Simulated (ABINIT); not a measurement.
# Fall of the electronic dielectric constant of zinc-blende AlN under a scissors shift, from one effective oscillator

## What is wanted

Semilocal density-functional theory places the empty bands of insulators too low, and a common repair is to raise them all by one energy $\Delta$. An optical designer who has only the uncorrected dielectric function of zinc-blende AlN then needs to know how far its electronic dielectric constant, and with it the refractive index, will fall. Two values of $\varepsilon_1$ below the absorption edge suffice for an estimate.

The cubic phase has a single dielectric constant. It is metastable, and its gap is indirect, but without phonons only vertical transitions enter, so the edge that matters here is the direct one.

## Model

For both spins, in Gaussian units and without local fields,

$$\varepsilon(0)-1=\frac{16\pi e^2}{N_kV}\sum_{\mathbf{k},v,c}\frac{|\langle c|x|v\rangle|^2}{E_{cv}},\qquad E_{cv}=E_c-E_v .$$

Here $V$ is the cell volume and $N_k$ the number of k-points. The first approximation is that the shift is rigid. It leaves the orbitals, and hence the position matrix elements, unchanged. Only the denominators become $E_{cv}+\Delta$, so each transition's share of $\varepsilon(0)-1$ is multiplied by $E_{cv}/(E_{cv}+\Delta)$, and $\varepsilon_2$ moves up in energy with its height kept.

Holding the velocity matrix elements fixed instead would give the cube of this ratio. That is inconsistent, because they are proportional to $E_{cv}$ times the position elements and must grow with the shift.

The second approximation replaces all transitions by one oscillator of energy $E_0$:

$$\varepsilon(E)-1=\left[\varepsilon(0)-1\right]\frac{E_0^2}{E_0^2-E^2}.$$

The rise of $\varepsilon_1$ between zero and a photon energy $E_b$ below the edge fixes $E_0$.

| quantity | symbol | value | unit | origin |
| --- | --- | --- | --- | --- |
| origin of the cell | $\text{cell}$ | relaxed in a database (semilocal DFT) | – | structure |
| k-point mesh of the calculation | $\mathbf{k}$ | 15×15×15 | – | setting of the run |
| Lorentzian broadening of the spectrum | $\eta$ | 0.04 | eV | setting of the run |
| least direct gap on the mesh | $E_g^{dir}$ | 4.118 | eV | computed [1] |
| scissors shift | $\Delta$ | 1 | eV | chosen condition |
| static ε₁, unshifted, without local fields | $\varepsilon(0)$ | 4.7474 | – | computed [2] |
| photon energy below the edge | $E_b$ | 2.062 | eV | chosen condition |
| ε₁ there, unshifted | $\varepsilon(E_b)$ | 5.0240 | – | computed [2] |

[1] Computed: ABINIT 10.8.3, DFT, PBEsol, plane waves with norm-conserving potentials (PseudoDojo 0.4.1), scalar-relativistic, ground state, bands on a dense mesh and velocity matrix elements.

[2] Computed: ABINIT 10.8.3, DFT, PBEsol, plane waves with norm-conserving potentials (PseudoDojo 0.4.1), scalar-relativistic, independent-particle linear optical response without local fields.

Starting structures of one or more of the runs came from the Materials Project. The shift is a chosen value, not a computed self-energy.

## Working

The ratio of the two unshifted susceptibilities is

$$q=\frac{\varepsilon(0)-1}{\varepsilon(E_b)-1}=\frac{4.7474-1}{5.0240-1}=0.93126 .$$

The oscillator formula gives $q=1-E_b^2/E_0^2$, hence

$$E_0=\frac{E_b}{\sqrt{1-q}}=\frac{2.062\ \text{eV}}{\sqrt{1-0.93126}}=7.86\ \text{eV}.$$

This lies well above the direct gap, as it should: most of the strength comes from transitions beyond the edge. The scaling factor and the shifted constant follow:

$$f=\frac{E_0}{E_0+\Delta}=\frac{7.86}{7.86+1.000}=0.8871,$$

$$\varepsilon_\Delta(0)=1+(4.7474-1)\times0.8871=4.324 .$$

Since $n=\sqrt{\varepsilon}$, the relative fall of the long-wavelength electronic index is

$$-\frac{\delta n}{n}=1-\sqrt{\frac{4.324}{4.7474}}=4.6\,\% .$$

At the photon energy $E_b$ the oscillator now sits at $E_0+\Delta=8.860$ eV, and

$$\varepsilon_\Delta(E_b)=1+\frac{(4.7474-1)\times0.8871\times8.860^2}{8.860^2-2.062^2}=1+\frac{261.0}{74.25}=4.515 .$$

A cruder bound needs no dispersion. No transition lies below the least direct gap on the mesh, so none is reduced by more than one at that gap:

$$\varepsilon_{\min}=1+\frac{(4.7474-1)\times4.118}{4.118+1.000}=1+\frac{15.43}{5.118}=4.015 .$$

| quantity | model | reference value | unit | model less reference |
| --- | --- | --- | --- | --- |
| without local fields, against the sum over states with shifted bands | 4.324 | 4.352 (a) | – | −0.028 (−0.6 %) |
| ε₁ at the chosen energy, against the shifted sum | 4.515 | 4.533 (a) | – | −0.018 (−0.4 %) |

(a) Full calculation, as in [2].

## Answer and its doubt

For a shift of 1 eV, the estimated fall is $4.7474-4.324=0.423$. The full sum over states with shifted bands gives $4.7474-4.352=0.395$. The miss looks tiny against $\varepsilon$ itself, but it is about 7 % of the fall, which is the quantity asked for.

Its sign can be argued. Let $u=1/E_{cv}$, and let angle brackets denote an average weighted by each transition's share of the unshifted $\varepsilon(0)-1$. For small $E_b$, the dispersion gives $1/E_0=\sqrt{\langle u^2\rangle}$, which is never less than $\langle u\rangle$. The exact scaling factor therefore obeys

$$\left\langle\frac{1}{1+\Delta u}\right\rangle\ge\frac{1}{1+\Delta\langle u\rangle}\ge\frac{1}{1+\Delta\sqrt{\langle u^2\rangle}}=f .$$

Dispersion favours the low transitions more strongly than the shift does, so the estimate falls too far. Because the estimated fall varies as $1/(E_0+\Delta)$, an effective energy roughly 0.6 eV higher would remove the miss. The finite $E_b$ also pulls $E_0$ down, but more weakly, since $(E_b/E_0)^2$ is only about 0.07. The broadening is negligible this far below the edge.

At $E_b$ the miss is smaller because a second error opposes the first. The true dispersion leans more heavily on the lower transitions, which a given shift raises by a larger fraction. It therefore weakens more than the single oscillator allows, and the estimate's excess dispersion offsets part of its low static value.

The comparison tests only the reduction of the spectrum to one oscillator. Both sides share the orbitals, the rigid shift and the neglect of local fields and electron-hole attraction. The fall may be used as the effect of this shift; 4.324 should not be used as the dielectric constant of the material. The electron-hole attraction would raise the constant again.

The oscillator becomes a poor guide close to the edge, where $\varepsilon_1$ rises steeply, and in materials whose strength is split between widely separated energies.

## What would do better

If the unshifted $\varepsilon_2$ is available over its full range, moving it up by $\Delta$ and integrating $\varepsilon_2/E$ removes the oscillator approximation at almost no cost. A prediction for the material needs quasiparticle energies band by band, followed by a response calculation with local fields and electron-hole attraction. A measurement of the index of phase-pure cubic films at several photon energies below the edge would test that prediction.

## A neighbouring quantity

The same law gives the part of the index change on heating that comes from the narrowing of the gap: it acts as a small negative $\Delta$ and raises the index. Measuring the index and the direct edge against temperature, with thermal expansion accounted for, would test whether the motion of the edge can stand for that of all the transitions.

Measured cost of this study's runs, whether or not they are used above (ABINIT, PBEsol, AlN, 2 atoms, cutoff 90 Ry), on shared hosts:

| run | k-mesh | hardware | runs | wall time |
| --- | --- | --- | --- | --- |
| SCF | 15×15×15 | 2 MPI ranks of Arm Neoverse V1 | 1 | 50 s |
| optical spectrum | 15×15×15 | 2 threads of Arm Neoverse V1 | 2 | 0.55 to 0.56 s each |
| SCF | 7×7×7 | 2 MPI ranks of Arm Neoverse V1 | 1 | 18 s |

Each time is that of one step. Some steps read the files of earlier runs, which need not all be listed here.
